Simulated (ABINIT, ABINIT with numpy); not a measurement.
# Zero-point renormalisation of the gap of C (Diamond) by perturbation theory, part 2 of 3

Wanted: Fan–Migdal and Debye–Waller terms at the band edges of C (Diamond), and their convergence with the wavevector mesh.

ABINIT 10.8.3; DFT PBEsol, scalar-relativistic, plane waves, PseudoDojo norm-conserving pseudopotentials.

So far. Step 4 (Linear response on the coarse mesh): The ε∞ is isotropic, 5.86. Step 7 (The electron–phonon self-energy, k-mesh 8×8×8, fine …): On the mass shell the zero-point shift moves by +159 meV from the mesh before. The band edge has moved to another point of the mesh, so part of the change comes from another state. The relaxed cell has a = 3.559 Å (conventional setting).

### Step 8. The electron–phonon self-energy, k-mesh 12×12×12, fine mesh 12×12×12

A denser mesh for the sum, with the potentials interpolated from the coarse one.

eph_q12.abi

```
# electron-phonon self-energy
optdriver 7
eph_task 4
getddb_filepath "merged_DDB"
getdvdb_filepath "merged_DVDB"
getwfk_filepath "nscf12_14o_WFK"
getpot_filepath "gso_POT"
ddb_ngqpt 4 4 4
eph_ngqpt_fine 12 12 12
eph_stern 1
eph_intmeth 1
zcut 0.01 eV
tmesh 0.0 100.0 9
gw_qprange 0
symsigma 1
eph_frohl_ntheta 12
nfreqsp 201
freqspmin -1.0 eV
freqspmax 1.0 eV
prtphdos 0
mixprec 1
boxcutmin 1.1
tolwfr 1.0d-14

# basis, mesh and filling
ecut 41.0
ngkpt 12 12 12
nshiftk 1
shiftk 0.0 0.0 0.0
istwfk *1
occopt 1
nband 14
nstep 100
diemac 9.0
prtebands 0
prtgsr 0

# cell and atoms
acell 4.755087504 4.755087504 4.755087504
rprim 
    -0.7071067812 0.0 0.7071067812
    0.0 0.7071067812 0.7071067812
    -0.7071067812 0.7071067812 0.0
ntypat 1
znucl 6
natom 2
typat 1 1
xred 
    0.5 0.5 0.5
    0.25 0.25 0.25
pp_dirpath "./pseudo"
pseudos "C.upf"
```

Launch:

```console
$ OMP_NUM_THREADS=1 mpirun -n 8 abinit eph_q12.abi > eph_q12.log
```

Numbers of over 12 decimals in the logs are rounded to 6 here.

The log of the run:

```text
- input  file    -> eph_q12.abi
- output file    -> eph_q12.abo
- root for input  files -> eph_q12i
- root for output files -> eph_q12o

 Symmetries : space group Fd -3 m (#227); Bravais cF (face-center cubic)
================================================================================
 Values of the parameters that define the memory need of the present run
     intxc =       0    ionmov =       0      iscf =       7    lmnmax =       4
     lnmax =       4     mgfft =      16  mpssoang =       2    mqgrid =    3001
[...]
tolwfr      1.00000000E-14
            tmesh      0.00000000E+00  1.00000000E+02  9.00000000E+00
            typat      1  1
           xangst     -1.7792814383E+00  1.7792814383E+00  1.7792814383E+00
[...]
xcart     -3.3623546193E+00  3.3623546193E+00  3.3623546193E+00
                      -1.6811773096E+00  1.6811773096E+00  1.6811773096E+00
             xred      5.0000000000E-01  5.0000000000E-01  5.0000000000E-01
                       2.5000000000E-01  2.5000000000E-01  2.5000000000E-01
             zcut      3.67493222E-04 Hartree
            znucl        6.00000

================================================================================
```

Elapsed: 10 s, on 8 MPI ranks of Arm Neoverse N1, shared host; peak memory 0.08 GiB.

Bands 1 to 4 are filled; E_QP and Z are left blank where the level sits near a pole and the linearised equation fails. Self energy, by row:

```csv
T (K),k1,k2,k3,band,E_KS (eV),E_QP (eV),E_QP - E_KS (eV),Re Sigma(E_KS) (eV),Im Sigma(E_KS) (eV),Z,Fan-Migdal (eV),Debye-Waller (eV)
0,0,0,0,2,10.37,10.48,0.113,0.125,-0.001,0.905,-1.599,1.724
0,0,0,0,3,10.37,10.48,0.113,0.125,-0.001,0.905,-1.599,1.724
0,0,0,0,4,10.37,10.48,0.113,0.125,-0.001,0.905,-1.599,1.724
0,0,0,0,5,15.95,-,-,-0.411,-0.131,-,-1.992,1.581
0,0,0,0,6,15.95,-,-,-0.411,-0.131,-,-1.992,1.581
0,0,0,0,7,15.95,-,-,-0.411,-0.131,-,-1.992,1.581
300,0,0,0,2,10.37,10.49,0.114,0.127,-0.001,0.902,-1.783,1.91
300,0,0,0,3,10.37,10.49,0.114,0.127,-0.001,0.902,-1.783,1.91
300,0,0,0,4,10.37,10.49,0.114,0.127,-0.001,0.902,-1.783,1.91
300,0,0,0,5,15.95,-,-,-0.419,-0.135,-,-2.171,1.752
300,0,0,0,6,15.95,-,-,-0.419,-0.135,-,-2.171,1.752
300,0,0,0,7,15.95,-,-,-0.419,-0.135,-,-2.171,1.752
600,0,0,0,2,10.37,10.5,0.126,0.143,-0.001,0.881,-2.406,2.549
600,0,0,0,3,10.37,10.5,0.126,0.143,-0.001,0.881,-2.406,2.549
600,0,0,0,4,10.37,10.5,0.126,0.143,-0.001,0.881,-2.406,2.549
600,0,0,0,5,15.95,-,-,-0.463,-0.159,-,-2.801,2.338
600,0,0,0,6,15.95,-,-,-0.463,-0.159,-,-2.801,2.338
600,0,0,0,7,15.95,-,-,-0.463,-0.159,-,-2.801,2.338
0,0.3333,0.3333,0,3,4.97,-,-,0.076,-0.114,-,-1.212,1.288
0,0.3333,0.3333,0,4,4.97,-,-,0.076,-0.114,-,-1.212,1.288
0,0.3333,0.3333,0,5,14.46,14.29,-0.175,-0.197,-0.001,0.887,-0.804,0.607
300,0.3333,0.3333,0,3,4.97,-,-,0.079,-0.115,-,-1.348,1.427
300,0.3333,0.3333,0,4,4.97,-,-,0.079,-0.115,-,-1.348,1.427
300,0.3333,0.3333,0,5,14.46,14.28,-0.177,-0.203,-0.002,0.872,-0.875,0.673
600,0.3333,0.3333,0,3,4.97,-,-,0.098,-0.132,-,-1.807,1.905
600,0.3333,0.3333,0,4,4.97,-,-,0.098,-0.132,-,-1.807,1.905
600,0.3333,0.3333,0,5,14.46,14.26,-0.198,-0.237,-0.003,0.832,-1.135,0.898
```

Non-adiabatic Allen-Heine-Cardona theory, fixed cell. Shift of the fundamental gap, on the mass shell against temperature:

```csv
temperature (K),"shift of the fundamental gap, on the mass shell (meV)"
0,-322
100,-323
200,-325
300,-330
400,-341
500,-358
600,-380
700,-408
800,-437
```

On the mass shell the zero-point shift moves by -3 meV from the mesh before. The band edge has moved to another point of the mesh, so part of the change comes from another state.

### Step 9. Bands for the sum, k-mesh 16×16×16

The geometry of step 5 again, with the k-mesh changed.

nscf16_14.abi

```
# bands on the mesh of the sum
iscf -2
getden_filepath "gso_DEN"
tolwfr 1.0d-16
nbdbuf 4
prtwf 1

# basis, mesh and filling
ecut 41.0
ngkpt 16 16 16
nshiftk 1
shiftk 0.0 0.0 0.0
istwfk *1
occopt 1
nband 18
nstep 100
diemac 9.0
prtebands 0
prtgsr 0

# cell and atoms
acell 4.755087504 4.755087504 4.755087504
rprim 
    -0.7071067812 0.0 0.7071067812
    0.0 0.7071067812 0.7071067812
    -0.7071067812 0.7071067812 0.0
ntypat 1
znucl 6
natom 2
typat 1 1
xred 
    0.5 0.5 0.5
    0.25 0.25 0.25
pp_dirpath "./pseudo"
pseudos "C.upf"
```

The mesh is denser.

Launch:

```console
$ OMP_NUM_THREADS=1 mpirun -n 8 abinit nscf16_14.abi > nscf16_14.log
```

The log of the run:

```text
- input  file    -> nscf16_14.abi
- output file    -> nscf16_14.abo
- root for input  files -> nscf16_14i
- root for output files -> nscf16_14o

 Symmetries : space group Fd -3 m (#227); Bravais cF (face-center cubic)
================================================================================
 Values of the parameters that define the memory need of the present run
     intxc =       0    ionmov =       0      iscf =      -2    lmnmax =       4
     lnmax =       4     mgfft =      30  mpssoang =       2    mqgrid =    3001
[...]
0.00586    0.00586    0.00586    0.00586    0.00586    0.00293
                       [...]
                       outvars : Printing only first  50 k-points.
           xangst     -1.7792814383E+00  1.7792814383E+00  1.7792814383E+00
[...]
xcart     -3.3623546193E+00  3.3623546193E+00  3.3623546193E+00
                      -1.6811773096E+00  1.6811773096E+00  1.6811773096E+00
             xred      5.0000000000E-01  5.0000000000E-01  5.0000000000E-01
                       2.5000000000E-01  2.5000000000E-01  2.5000000000E-01
            znucl        6.00000

================================================================================
```

It took 13 s on 8 MPI ranks; peak memory 0.07 GiB.

Numbers from this step:

```yaml
gap_on_the_mesh_of_this_run: 4.061 eV
```

Against step 5 (now k-mesh 16×16×16), the gap on the mesh of this run goes from 4.40 eV to 4.06 eV.

### Step 10. Self-energy, k-mesh 16×16×16, fine mesh 16×16×16

A denser mesh for the sum, with the potentials interpolated from the coarse one.

eph_q16.abi, as its differences from eph_q12.abi of step 8:

```diff
@@ -5,6 +5,6 @@
 getdvdb_filepath "merged_DVDB"
-getwfk_filepath "nscf12_14o_WFK"
+getwfk_filepath "nscf16_14o_WFK"
 getpot_filepath "gso_POT"
 ddb_ngqpt 4 4 4
-eph_ngqpt_fine 12 12 12
+eph_ngqpt_fine 16 16 16
 eph_stern 1
@@ -26,3 +26,3 @@
 ecut 41.0
-ngkpt 12 12 12
+ngkpt 16 16 16
 nshiftk 1
```

Launch:

```console
$ OMP_NUM_THREADS=1 mpirun -n 8 abinit eph_q16.abi > eph_q16.log
```

The log of the run:

```text
- input  file    -> eph_q16.abi
- output file    -> eph_q16.abo
- root for input  files -> eph_q16i
- root for output files -> eph_q16o

 Symmetries : space group Fd -3 m (#227); Bravais cF (face-center cubic)
================================================================================
 Values of the parameters that define the memory need of the present run
     intxc =       0    ionmov =       0      iscf =       7    lmnmax =       4
     lnmax =       4     mgfft =      16  mpssoang =       2    mqgrid =    3001
[...]
tolwfr      1.00000000E-14
            tmesh      0.00000000E+00  1.00000000E+02  9.00000000E+00
            typat      1  1
           xangst     -1.7792814383E+00  1.7792814383E+00  1.7792814383E+00
[...]
xcart     -3.3623546193E+00  3.3623546193E+00  3.3623546193E+00
                      -1.6811773096E+00  1.6811773096E+00  1.6811773096E+00
             xred      5.0000000000E-01  5.0000000000E-01  5.0000000000E-01
                       2.5000000000E-01  2.5000000000E-01  2.5000000000E-01
             zcut      3.67493222E-04 Hartree
            znucl        6.00000

================================================================================
```

Wall time 19 s (8 MPI ranks); peak memory 0.09 GiB; 2.4 min of CPU time.

Bands 1 to 4 are filled; E_QP and Z are left blank where the level sits near a pole and the linearised equation fails. Self energy, by row:

```csv
T (K),k1,k2,k3,band,E_KS (eV),E_QP (eV),E_QP - E_KS (eV),Re Sigma(E_KS) (eV),Im Sigma(E_KS) (eV),Z,Fan-Migdal (eV),Debye-Waller (eV)
0,0,0,0,2,10.37,10.49,0.115,0.127,-0.001,0.91,-1.601,1.727
0,0,0,0,3,10.37,10.49,0.115,0.127,-0.001,0.91,-1.601,1.727
0,0,0,0,4,10.37,10.49,0.115,0.127,-0.001,0.91,-1.601,1.727
0,0,0,0,5,15.95,-,-,-0.048,-0.238,-,-1.632,1.584
0,0,0,0,6,15.95,-,-,-0.048,-0.238,-,-1.632,1.584
0,0,0,0,7,15.95,-,-,-0.048,-0.238,-,-1.632,1.584
300,0,0,0,2,10.37,10.49,0.116,0.129,-0.001,0.903,-1.797,1.926
300,0,0,0,3,10.37,10.49,0.116,0.129,-0.001,0.903,-1.797,1.926
300,0,0,0,4,10.37,10.49,0.116,0.129,-0.001,0.903,-1.797,1.926
300,0,0,0,5,15.95,-,-,-0.055,-0.244,-,-1.821,1.766
300,0,0,0,6,15.95,-,-,-0.055,-0.244,-,-1.821,1.766
300,0,0,0,7,15.95,-,-,-0.055,-0.244,-,-1.821,1.766
600,0,0,0,2,10.37,10.49,0.121,0.148,-0.002,0.82,-2.433,2.58
600,0,0,0,3,10.37,10.49,0.121,0.148,-0.002,0.82,-2.433,2.58
600,0,0,0,4,10.37,10.49,0.121,0.148,-0.002,0.82,-2.433,2.58
600,0,0,0,5,15.95,-,-,-0.074,-0.284,-,-2.44,2.366
600,0,0,0,6,15.95,-,-,-0.074,-0.284,-,-2.44,2.366
600,0,0,0,7,15.95,-,-,-0.074,-0.284,-,-2.44,2.366
0,0.375,0.375,0,3,4.535,-,-,-0.064,-0.058,-,-1.333,1.269
0,0.375,0.375,0,4,4.535,-,-,-0.064,-0.058,-,-1.333,1.269
0,0.375,0.375,0,5,14.43,14.26,-0.173,-0.191,-0.001,0.909,-0.697,0.506
300,0.375,0.375,0,3,4.535,-,-,-0.062,-0.06,-,-1.477,1.415
300,0.375,0.375,0,4,4.535,-,-,-0.062,-0.06,-,-1.477,1.415
300,0.375,0.375,0,5,14.43,14.26,-0.177,-0.196,-0.001,0.904,-0.761,0.564
600,0.375,0.375,0,3,4.535,-,-,-0.06,-0.074,-,-1.955,1.895
600,0.375,0.375,0,4,4.535,-,-,-0.06,-0.074,-,-1.955,1.895
600,0.375,0.375,0,5,14.43,14.22,-0.208,-0.231,-0.002,0.898,-0.987,0.756
```

Non-adiabatic Allen-Heine-Cardona theory, fixed cell. The shift of the fundamental gap, on the mass shell by temperature:

```csv
temperature (K),"shift of the fundamental gap, on the mass shell (meV)"
0,-318
100,-318
200,-319
300,-325
400,-336
500,-355
600,-379
700,-408
800,-439
```

On the mass shell the zero-point shift moves by +4 meV from the mesh before. The band edge has moved to another point of the mesh, so part of the change comes from another state.

### Step 11. Self-energy on 16×16×16, plain treatment of q = Γ, k-mesh 16×16×16, fine mesh 16×16×16

eph_q16-nofrohl.abi, as its differences from eph_q16.abi of step 10:

```diff
@@ -15,3 +15,3 @@
 symsigma 1
-eph_frohl_ntheta 12
+eph_frohl_ntheta 0
 nfreqsp 201
```

Launch:

```console
$ OMP_NUM_THREADS=1 mpirun -n 8 abinit eph_q16-nofrohl.abi > eph_q16-nofrohl.log
```

The log of the run:

```text
- input  file    -> eph_q16-nofrohl.abi
- output file    -> eph_q16-nofrohl.abo
- root for input  files -> eph_q16-nofrohli
- root for output files -> eph_q16-nofrohlo

 Symmetries : space group Fd -3 m (#227); Bravais cF (face-center cubic)
================================================================================
 Values of the parameters that define the memory need of the present run
     intxc =       0    ionmov =       0      iscf =       7    lmnmax =       4
     lnmax =       4     mgfft =      16  mpssoang =       2    mqgrid =    3001
[...]
tolwfr      1.00000000E-14
            tmesh      0.00000000E+00  1.00000000E+02  9.00000000E+00
            typat      1  1
           xangst     -1.7792814383E+00  1.7792814383E+00  1.7792814383E+00
[...]
xcart     -3.3623546193E+00  3.3623546193E+00  3.3623546193E+00
                      -1.6811773096E+00  1.6811773096E+00  1.6811773096E+00
             xred      5.0000000000E-01  5.0000000000E-01  5.0000000000E-01
                       2.5000000000E-01  2.5000000000E-01  2.5000000000E-01
             zcut      3.67493222E-04 Hartree
            znucl        6.00000

================================================================================
```

It took 19 s on 8 MPI ranks; peak memory 0.09 GiB; 2.5 min of CPU time.

Numbers from this step:

```
zero-point shift, linearised       : -290 meV
zero-point shift on the mass shell : -319 meV
valence shift                      : 128 meV, on the mass shell, 0 K
gap shift at 300 K                 : -326 meV
```

Bands 1 to 4 are filled; E_QP and Z are left blank where the level sits near a pole and the linearised equation fails. Self energy, by row:

```csv
T (K),k1,k2,k3,band,E_KS (eV),E_QP (eV),E_QP - E_KS (eV),Re Sigma(E_KS) (eV),Im Sigma(E_KS) (eV),Z,Fan-Migdal (eV),Debye-Waller (eV)
0,0,0,0,2,10.37,10.49,0.117,0.128,-0.001,0.91,-1.599,1.727
0,0,0,0,3,10.37,10.49,0.117,0.128,-0.001,0.91,-1.599,1.727
0,0,0,0,4,10.37,10.49,0.117,0.128,-0.001,0.91,-1.599,1.727
0,0,0,0,5,15.95,-,-,-0.049,-0.238,-,-1.633,1.584
0,0,0,0,6,15.95,-,-,-0.049,-0.238,-,-1.633,1.584
0,0,0,0,7,15.95,-,-,-0.049,-0.238,-,-1.633,1.584
300,0,0,0,2,10.37,10.49,0.118,0.13,-0.001,0.903,-1.796,1.926
300,0,0,0,3,10.37,10.49,0.118,0.13,-0.001,0.903,-1.796,1.926
300,0,0,0,4,10.37,10.49,0.118,0.13,-0.001,0.903,-1.796,1.926
300,0,0,0,5,15.95,-,-,-0.056,-0.244,-,-1.822,1.766
300,0,0,0,6,15.95,-,-,-0.056,-0.244,-,-1.822,1.766
300,0,0,0,7,15.95,-,-,-0.056,-0.244,-,-1.822,1.766
600,0,0,0,2,10.37,10.49,0.122,0.149,-0.003,0.82,-2.431,2.58
600,0,0,0,3,10.37,10.49,0.122,0.149,-0.003,0.82,-2.431,2.58
600,0,0,0,4,10.37,10.49,0.122,0.149,-0.003,0.82,-2.431,2.58
600,0,0,0,5,15.95,-,-,-0.075,-0.284,-,-2.441,2.366
600,0,0,0,6,15.95,-,-,-0.075,-0.284,-,-2.441,2.366
600,0,0,0,7,15.95,-,-,-0.075,-0.284,-,-2.441,2.366
0,0.375,0.375,0,3,4.535,-,-,-0.064,-0.058,-,-1.333,1.269
0,0.375,0.375,0,4,4.535,-,-,-0.064,-0.058,-,-1.333,1.269
0,0.375,0.375,0,5,14.43,14.26,-0.173,-0.191,-0.001,0.909,-0.697,0.506
300,0.375,0.375,0,3,4.535,-,-,-0.062,-0.06,-,-1.476,1.415
300,0.375,0.375,0,4,4.535,-,-,-0.062,-0.06,-,-1.476,1.415
300,0.375,0.375,0,5,14.43,14.26,-0.177,-0.196,-0.001,0.904,-0.761,0.564
600,0.375,0.375,0,3,4.535,-,-,-0.06,-0.074,-,-1.955,1.895
600,0.375,0.375,0,4,4.535,-,-,-0.06,-0.074,-,-1.955,1.895
600,0.375,0.375,0,5,14.43,14.22,-0.208,-0.231,-0.002,0.898,-0.987,0.756
```

Non-adiabatic Allen-Heine-Cardona theory, fixed cell. Shift of the fundamental gap, on the mass shell against temperature:

```csv
temperature (K),"shift of the fundamental gap, on the mass shell (meV)"
0,-319
100,-319
200,-321
300,-326
400,-338
500,-356
600,-380
700,-409
800,-441
```

This run: without the zone-centre correction, so q = Γ counts as a plain point of the mesh.

The two runs compared:

```csv
quantity,this run,reference run on the same mesh,difference
zero-point shift on the mass shell (meV),-319,-318,-1
"valence shift (meV, on the mass shell, 0 K)",128,127,1
gap shift at 300 K (meV),-326,-325,-1
```

### Step 12. Convergence with the mesh

This step: DFT PBEsol, scalar-relativistic, plane waves, PseudoDojo norm-conserving pseudopotentials (ABINIT with numpy post-processing).

Hardware: a CPU of Arm Neoverse N1, shared host.

Fundamental gap on each mesh; potentials interpolated from the coarse mesh. Series, by row:

```csv
mesh of the sum,Kohn-Sham gap (eV),"zero-point shift, linearised quasiparticle equation (meV)",zero-point shift on the mass shell (meV),the same without the zone-centre correction (meV),shift at 300 K on the mass shell (meV),CPU time with the phonons (s)
4x4x4,4.396,-240,-478,-578,-483,1834
8x8x8,4.061,-276,-319,-331,-324,1869
12x12x12,4.09,-288,-322,-327,-330,1932
16x16x16,4.061,-288,-318,-319,-325,2045
```

(Continued in part 3 of 3.)

[Launcher and loader lines and one remark on files are left out of these logs.]

[Logs are printed without paths, hosts, clocks, repeated set-up lines and the standing remarks that a program may print on its own settings, such as how far it seeks lower states.]

[Hosts, paths, dates, database ids (printed as entryN), source tags and the programs' standing remarks are cut or masked in the printed files.]
